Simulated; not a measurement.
# Charge state −1 of H_O in GaBO3 (R-3c), part 2 of 2

How does the lattice of GaBO3 (R-3c) respond to H_O at charge −1, and which states lie at the filling edge? The model is a cell of 80 host atoms with 1 O taken out and 1 H put in.

Plane-wave PAW DFT, PBEsol; relaxation and single points of a defect supercell at fixed charge in a uniform background.

So far: The starting structure; Geometry, PBEsol.

## Step 2: Geometry, PBEsol (continued)

Level of this step: plane-wave PAW DFT, PBEsol; relaxation of all atoms of a defect supercell at fixed charge in a uniform background.

Relaxation path (22 of 24):

| step | energy less that of the first step (eV) | largest force component (eV/Å) |
| --- | --- | --- |
| 1 | 0.0000 | 3.3806 |
| 2 | -2.0075 | 1.5496 |
| 3 | -2.5137 | 0.8349 |
| 4 | -2.7432 | 0.5480 |
| 5 | -2.5710 | 0.8950 |
| 6 | -2.7844 | 0.0541 |
| 8 | -2.7921 | 0.0758 |
| 9 | -2.8144 | 0.2911 |
| 10 | -2.8455 | 0.5156 |
| 11 | -2.8976 | 1.0020 |
| 12 | -2.9835 | 1.1791 |
| 13 | -3.0605 | 1.4408 |
| 14 | -3.2056 | 1.0704 |
| 15 | -3.2957 | 0.2923 |
| 16 | -3.3148 | 0.2049 |
| 17 | -3.3226 | 0.0805 |
| 19 | -3.3256 | 0.0474 |
| 20 | -3.3271 | 0.0315 |
| 21 | -3.3278 | 0.0213 |
| 22 | -3.3280 | 0.0146 |
| 23 | -3.3280 | 0.0111 |
| 24 | -3.3281 | 0.0065 |

Relaxation step 5 was tried and not accepted.

The atoms that moved most (Å, from the sites as typed, ahead of the random displacement, the mean shift of all atoms taken out):

| atom | dx | dy | dz | length |
| --- | --- | --- | --- | --- |
| H46 | 0.002 | 0.294 | -0.869 | 0.917 |
| Ga72 | 0.038 | 0.358 | -0.015 | 0.360 |
| B63 | 0.071 | -0.271 | 0.099 | 0.297 |
| O70 | -0.096 | 0.015 | 0.262 | 0.279 |
| O77 | 0.014 | -0.159 | 0.131 | 0.206 |
| O49 | 0.058 | 0.025 | -0.143 | 0.156 |
| Ga71 | 0.018 | -0.106 | 0.075 | 0.131 |
| O59 | 0.036 | 0.012 | 0.121 | 0.127 |

The largest force component ends at 0.0065 eV/Å, within the tolerance of 0.01 eV/Å. The energy fell by 3.33 eV, counted from the randomly displaced start.

Neighbours of H46 at the end:

| atom | distance (Å) |
| --- | --- |
| B63 | 1.311 |
| Ga41 | 1.734 |
| O28 | 2.156 |
| O49 | 2.175 |
| O77 | 2.181 |
| O25 | 2.362 |
| O50 | 2.436 |
| B4 | 2.440 |

## Step 3: Levels and charges at this geometry

This run also reports how far each state near the gap is spread.

qm1.point/input.yaml

```yaml
crystal:
  checkpoint: "../qm1.relax_smeared.run"
  host: checkpoint
total_charge: -1
basis:
  ecutwfc: 420
  xc_grid: 2
hamiltonian:
  xc: pbesol
kpoints:
  mp_grid: { grid: [1, 1, 1] }
scf:
  occupations: { method: fermi_dirac, width: 0.01 }
  max_iter: 60
output:
  forces: true
  eigenvalues: true
  charged_corrections:
    epsilon: [3.9, 3.9, 3.48]
    static_epsilon: [10.39, 10.39, 11.08]
    defect_position: [0.625, 0.474462, 0.275538]
  eigenstates: { localisation: true }
  populations: true
  band_densities: [{ bands: [v1, v1] }, { bands: [c1, c1] }]
  write_density: true
  write_potential: true
  volumetric_format: npy
checkpoint:
  read: "../qm1.relax_smeared.run"
  write: "../qm1.point.run"
  compress: false
  write_wavefunctions: false
  write_every: 100000
```

The run is started by

```bash
$ dft run input.yaml --threads 4 --pin off --max-ram 7536MiB --backend cpu --events-out ev --progress --plain --runs-dir out
```

Numbers of over 12 decimals in the logs are rounded to 6 here.

The log of the run:

```text
[...]
crystal.checkpoint: the structure is that of <dir>, a `relax` run, at its step 24: its result, under pbesol at a charge of -1 e; 80 atoms read, 0 with a starting moment; crystal.structure_sha256 for this input is
[...]
Crystal: 80 atoms, lattice volume = 688.139 Å³
Basis set: ecut = 420 eV, 13447 PW (Γ), exchange–correlation on 150×150×150 points (8 copies of the dense FFT grid, shifted against one another)
Bands: 350, of which v1, the nominal top of the filled ones, is band 270 counted from 1 (269 counted from 0)
Symmetry: 1 space group operations
[...]
k-points: 1
[...]
Stability of the state it starts from, as read at its close in the unpolarized treatment: not read negative (Ritz values of 1 − χ₀K, real part plus size of imaginary part, from 1.1 to 1.3, by its mixing steps under no symmetry)
[...]
SCF iter   1: F=—  HF=-88746.864673 eV  |F-HF|=—  |Δ(HF+E_count)|=         —  Δρ=3.97e-7  dr2=1.99e-9  ethr=1.17e-12  ⟨swp⟩=4.0  Hψ=846  notcnv=0
[...]
SCF iter   2: F=-88746.864673 eV  HF=-88746.864673 eV  |F-HF|=4.95e-10  |Δ(HF+E_count)|=  1.16e-10  Δρ=2.56e-7  dr2=9.63e-10  ethr=1.00e-12  ⟨swp⟩=6.0  Hψ=1388  notcnv=0
SCF 1 converged in 2 iterations: F = -88746.864673 eV  dr2 = 9.63e-10
[...]
SCF converged after 2 iterations
Free energy (F): -88746.864673 eV
[...]
Internal energy: -88746.864673 eV  (E = F + TS)
E sigma→0 (E₀):  -88746.864673 eV
Fermi energy:    10.920720 eV
[...]
--- Forces (eV/Å), atoms counted from 1 ---
  atom   1  Ga    -0.00118991     0.00019850     0.00135109
  atom   2  Ga    -0.00003989     0.00019340    -0.00031565
  [... 12 atoms left out ...]
  atom  15  O      0.00130870     0.00085243     0.00133586
  [... 9 atoms left out ...]
  atom  25  O     -0.00394534    -0.00198475    -0.00391099
  [... 2 atoms left out ...]
  atom  28  O     -0.00182229     0.00093263     0.00124883
  [... 12 atoms left out ...]
  atom  41  Ga    -0.00201076    -0.00168088     0.00439168
  [... 3 atoms left out ...]
  atom  45  O      0.00073882    -0.00071334    -0.00075066
  atom  46  H     -0.00315887     0.00276461     0.00650408
  atom  47  O     -0.00049884     0.00005458     0.00004208
  [... 15 atoms left out ...]
  atom  63  B      0.00293647    -0.00365251    -0.00046304
  [... 8 atoms left out ...]
  atom  72  Ga     0.00317100     0.00062305    -0.00269772
  [... 4 atoms left out ...]
  atom  77  O     -0.00091144    -0.00050393    -0.00327256
  [... 3 atoms left out ...]
  max |Σ_I F_I| component: 2.14e-5 eV/Å
[...]
F Makov-Payne    = n/a  (the rows are of the electrons' constant alone; dft place-levels tells what screens the charge)
[...]
--- Band table (eV) ---
[...]
--- Löwdin populations: 80 sites ---
  site symbol       q [e]
     0     Ga     11.9745
     1     Ga     11.9738
  [... 12 atoms left out ...]
    14      O      6.4863
  [... 9 atoms left out ...]
    24      O      6.5018
  [... 2 atoms left out ...]
    27      O      6.4947
  [... 12 atoms left out ...]
    40     Ga     12.0289
  [... 3 atoms left out ...]
    44      O      6.4959
    45      H      1.0135
    46      O      6.4909
  [... 15 atoms left out ...]
    62      B      2.8467
  [... 8 atoms left out ...]
    71     Ga     12.3393
  [... 4 atoms left out ...]
    76      O      6.5094
  [... 3 atoms left out ...]
  spilling = 0.004511 (of n_electrons = 540.000000)
--- Band densities, each state counted as filled ---
  window                                       electrons  max residual (eV)  cut levels
  bands: [v1, v1]                               2.000000             2.8e-9           0
  bands: [c1, c1]                               2.000000             3.4e-6           0
```

Elapsed: 5.4 s, on 4 threads of Arm Neoverse V2, shared host; peak memory 1.2 GiB; 19 s of CPU time.

States next to the filling edge at the first k-point, on the run's own zero (eigenstates.tsv). The participation number counts the atoms that a state is spread over, of 80; bands count from 0.

| spin | band | energy (eV) | occupation | participation | largest share on | share |
| --- | --- | --- | --- | --- | --- | --- |
| both | 264 | 7.452 | 2.00 | 21.6 | O15 | 0.10 |
| both | 265 | 7.465 | 2.00 | 22.7 | O60 | 0.10 |
| both | 266 | 7.516 | 2.00 | 18.4 | O38 | 0.15 |
| both | 267 | 7.586 | 2.00 | 20.5 | O27 | 0.10 |
| both | 268 | 7.603 | 2.00 | 10.6 | O77 | 0.25 |
| both | 269 | 10.040 | 2.00 | 8.7 | Ga72 | 0.23 |
| both | 270 | 11.802 | 0.00 | 59.7 | Ga41 | 0.04 |
| both | 271 | 12.575 | 0.00 | 28.7 | Ga41 | 0.12 |
| both | 272 | 12.813 | 0.00 | 48.1 | Ga12 | 0.05 |
| both | 273 | 12.950 | 0.00 | 32.1 | Ga71 | 0.10 |
| both | 274 | 13.238 | 0.00 | 31.1 | Ga72 | 0.12 |

Under PBEsol at the zone centre alone, the highest filled state is spread over 9 of 80 atoms, and the lowest empty one, 1.76 eV above it, is spread over 60 of 80 atoms.

Löwdin populations of the atoms near the centre, and their excess over far atoms of the same element, which can also hold differences between inequivalent host sites (the log counts sites from 0):

| atom | distance from the centre (Å) | electrons | excess |
| --- | --- | --- | --- |
| H46 | 0.92 | 1.013 | - |
| B63 | 1.12 | 2.847 | 0.424 |
| Ga72 | 1.72 | 12.339 | 0.363 |
| Ga41 | 2.08 | 12.029 | 0.052 |
| O77 | 2.24 | 6.509 | 0.014 |
| O25 | 2.33 | 6.502 | 0.006 |
| O47 | 2.72 | 6.491 | -0.005 |
| O45 | 2.76 | 6.496 | 0.000 |

Smooth density of the highest filled band in the ac plane at fractional y = 0.474, through the centre, with atoms of O and Ga and H within 0.45 Å of it.

Ten even steps from '_' (0.00 Å⁻³) to '@' (0.22 Å⁻³), each cell a mean:
```
____________________________________________________________
____________________________________________________________
____________________________________________________________
____________________________________________________________
____________________________________________________________
____________________________________________________________
____________________________________________________________
____________________________________________________________
____________________________________________________________
____________________________________________________________
____________________________________________________________
__________________________..::::....________________________
__________________________..----__::::______________________
____________________________::==++==++--____________________
______________________________::++####**::__________________
________________________________..==****==::________________
____________________________________::====::..______________
________________________________....__..::::..______________
________________________________::**@@::____..______________
__________________________________--@@%%::__________________
____________________________________::==--..________________
________________________________________..__________________
____________________________________________________________
____________________________________________________________
```
Columns run along a (10.8 Å), rows up along c (10.8 Å). Atoms in or near the plane, at fractional coordinates: O at (0.13, 0.27), O at (0.12, 0.78), Ga at (0.00, 0.00), O at (0.37, 0.23), Ga at (0.00, 0.50), O at (0.38, 0.72), H at (0.61, 0.21), O at (0.63, 0.77), Ga at (0.50, 0.00), O at (0.88, 0.23), Ga at (0.53, 0.45), O at (0.88, 0.72).

Smooth density of the lowest empty band in the ac plane at fractional y = 0.474, through the centre, with atoms of O and Ga and H within 0.45 Å of it.

Values in units of 1e-2 Å⁻³, 13 rows by 16 columns, each cell a mean:
```
 0.6  0.9  0.2  0.0  0.0  0.1  0.1  0.6  0.6  1.2  0.4  0.0  0.1  0.2  0.2  0.5
 0.1  0.3  0.2  0.1  0.1  0.1  0.1  0.1  0.1  0.4  0.3  0.2  0.1  0.2  0.2  0.1
 0.1  1.9  1.5  0.1  0.1  0.0  0.0  0.0  0.1  1.9  1.7  0.1  0.1  0.0  0.1  0.1
 0.0  0.1  0.4  0.1  0.1  0.0  0.0  0.0  0.0  0.1  0.4  0.1  0.1  0.1  0.3  0.1
 0.1  0.1  0.1  0.1  0.1  0.1  0.1  0.1  0.1  0.1  0.1  0.1  0.1  0.3  0.5  0.3
 0.8  0.3  0.0  0.1  0.1  0.1  0.2  0.4  0.4  0.1  0.0  0.1  0.1  0.1  0.8  1.2
-0.7  1.1  0.1  0.0  0.1  0.1  0.0  0.1  0.2  0.2  0.0  0.0  0.0  0.0  0.2  0.9
 0.6  0.9  0.5  0.1  0.1  0.2  0.1  0.0  0.1  0.1  0.0  0.0  0.1  0.1  0.1  0.2
 0.1  1.2  0.4  0.1  0.1  0.1  0.1  0.0  0.2  0.5  0.3  0.0  0.1  0.1  0.0  0.0
 0.0  1.2  1.7  0.1  0.0  0.2  0.2  0.0  0.1  1.1  1.2  0.3  0.0  0.0  0.1  0.1
 0.0  0.1  0.1  0.1  0.1  0.1  0.2  0.0  0.0  0.4  1.0  0.3  0.0  0.1  0.1  0.2
 0.4  0.1  0.1  0.2  0.1  0.2  0.6  0.8  0.5  0.1  0.0  0.0  0.0  0.1  0.6  0.7
-0.4  0.4  0.0  0.0  0.1  0.1  0.5  0.7 -0.4  0.6  0.0  0.0  0.1  0.1  0.4  0.6
```
Columns run along a (10.8 Å), rows up along c (10.8 Å). Atoms in or near the plane, at fractional coordinates: O at (0.13, 0.27), O at (0.12, 0.78), Ga at (0.00, 0.00), O at (0.37, 0.23), Ga at (0.00, 0.50), O at (0.38, 0.72), H at (0.61, 0.21), O at (0.63, 0.77), Ga at (0.50, 0.00), O at (0.88, 0.23), Ga at (0.53, 0.45), O at (0.88, 0.72).

Electrostatic potential energy in the ac plane at fractional y = 0.474, through the centre, with atoms of O and Ga and H within 0.45 Å of it. With pseudopotentials it is smooth inside the atoms' cores, unlike the true potential.

Values in eV, 13 rows by 16 columns, each cell a mean:
```
-10 -10   6   8  11  13  12   2 -10 -10   6  11  12  13  13   3
  8  -2   8  11   8   5  11  13   8  -2   8  11   8   6  11  13
 10 -22 -17  10  11  -3  -5  12  11 -22 -17  10  11  -5  -7  11
 13   5 -16   1  14   8 -18  -2  13   5 -17  -1  13   7 -18  -3
 11  13  11  11  13  13  11   8  13  14  12  10  12  11   6   4
 -7   8  12  13  13  13  10  -1   0  10  13  13  13  12   0 -13
-13  -8   8  11  13  14  12  -3 -13  -7   7  10  13  13   9  -7
  0  -5   6  10   9  10  13  10  -3 -10   0  10   9   9  12  10
  9 -14   0  12   8   0   7  13  12   9   9  12   9   0   5  13
 13 -11 -26   3  13  -8 -21   7  11   2   9  12  13   0 -23   3
 13  12   2   5  12  11  -4   2  12  -3  -5  10  12  12   0   0
  4  12  12  12  12  11   2  -5   4  12  12  12  13  11   2  -6
-12  -1  10  12  13  13   4 -13 -12   0  11  13  14  13   5 -12
```
Columns run along a (10.8 Å; values clipped at the 3rd and 97th percentile), rows up along c (10.8 Å). Atoms in or near the plane, at fractional coordinates: O at (0.13, 0.27), O at (0.12, 0.78), Ga at (0.00, 0.00), O at (0.37, 0.23), Ga at (0.00, 0.50), O at (0.38, 0.72), H at (0.61, 0.21), O at (0.63, 0.77), Ga at (0.50, 0.00), O at (0.88, 0.23), Ga at (0.53, 0.45), O at (0.88, 0.72).

From the caveats of place-levels on the PBEsol run of this state at the zone centre alone, each cut to its opening words:

- charge −1: its only k-point is the zone centre, where a defect's energies can be off by tenths of an eV or more
- charge −1: its alignment with the host at atomic sites is doubtful: the mean over the far sites moves by +0.0507 eV from their farther parts to their nearer, more than [...]
- charge −1: the far atoms show a dipole or second moment of the defect's charge, for which the correction takes or leaves out 0.308 eV: further moments aren't read, and [...]
- charge −1: its displacements don't fall off away from the defect: farther atoms stand 0.033 Å off the host's places

## Step 4: What came out

* charge: −1
* total moment: none, the run has no spin polarisation
* energy gained in the first finished relaxation of this state as set up: 3.33 eV, from the randomly displaced start
* largest displacement from the ideal sites: 0.92 Å
* neighbours of H46: B 1.31, Ga 1.73, O 2.16, O 2.17, O 2.18, O 2.36 Å
* correction by place-levels, image charge and alignment (PBEsol): 0.58 eV
* move of H46 off its site: 0.92 Å
* highest filled state at the first k-point: spread over 9 of 80 atoms
* lowest empty state at the first k-point: 1.76 eV above it, spread over 60 of 80 atoms

**Reading.** At charge −1 the cell relaxes by 3.33 eV from its start (a figure that depends in part on that start) in its first finished relaxation; after the last one (PBEsol) atoms stand up to 0.92 Å from the ideal sites; at the first k-point the highest filled state is spread over 9 of 80 atoms and the lowest empty one lies 1.76 eV above it. place-levels (PBEsol) holds charge −1 at 0 μB, and puts (+1/−1) at 4.03 eV above the valence top, with a gap of 4.17 eV. The energy fell by 3.328 eV from the randomly displaced start; against the sites as typed, H46 ends farthest off, by 0.92 Å, once the mean shift is taken out. H46 ends 0.92 Å from where it was put, so the defect's name tells the start alone. Against a neutral run at the same places, place-levels reads the difference in charge as narrow (1.24 Å where it is widest against the cell, wide from 1.32 Å); the carrier so read can be that of either run. Keep in mind: sampling at the zone centre alone can move energies of charged and open-shell states by tenths of an eV or more in cells of this size; PBEsol makes the gap too small and tends to spread out bound carriers.

[Logs are printed without paths, hosts, clocks, repeated set-up lines and the standing remarks that a program may print on its own settings, such as how far it seeks lower states.]

[Hosts, paths, dates, database ids (printed as entryN), source tags and the programs' standing remarks are cut or masked in the printed files.]

[A defect's name tells the site on which it was built; relaxed atoms can leave that site.]

[For some hosts the program warned that the k-mesh of the response run may be too coarse for force constants and the static dielectric constant; such warnings are not shown here.]
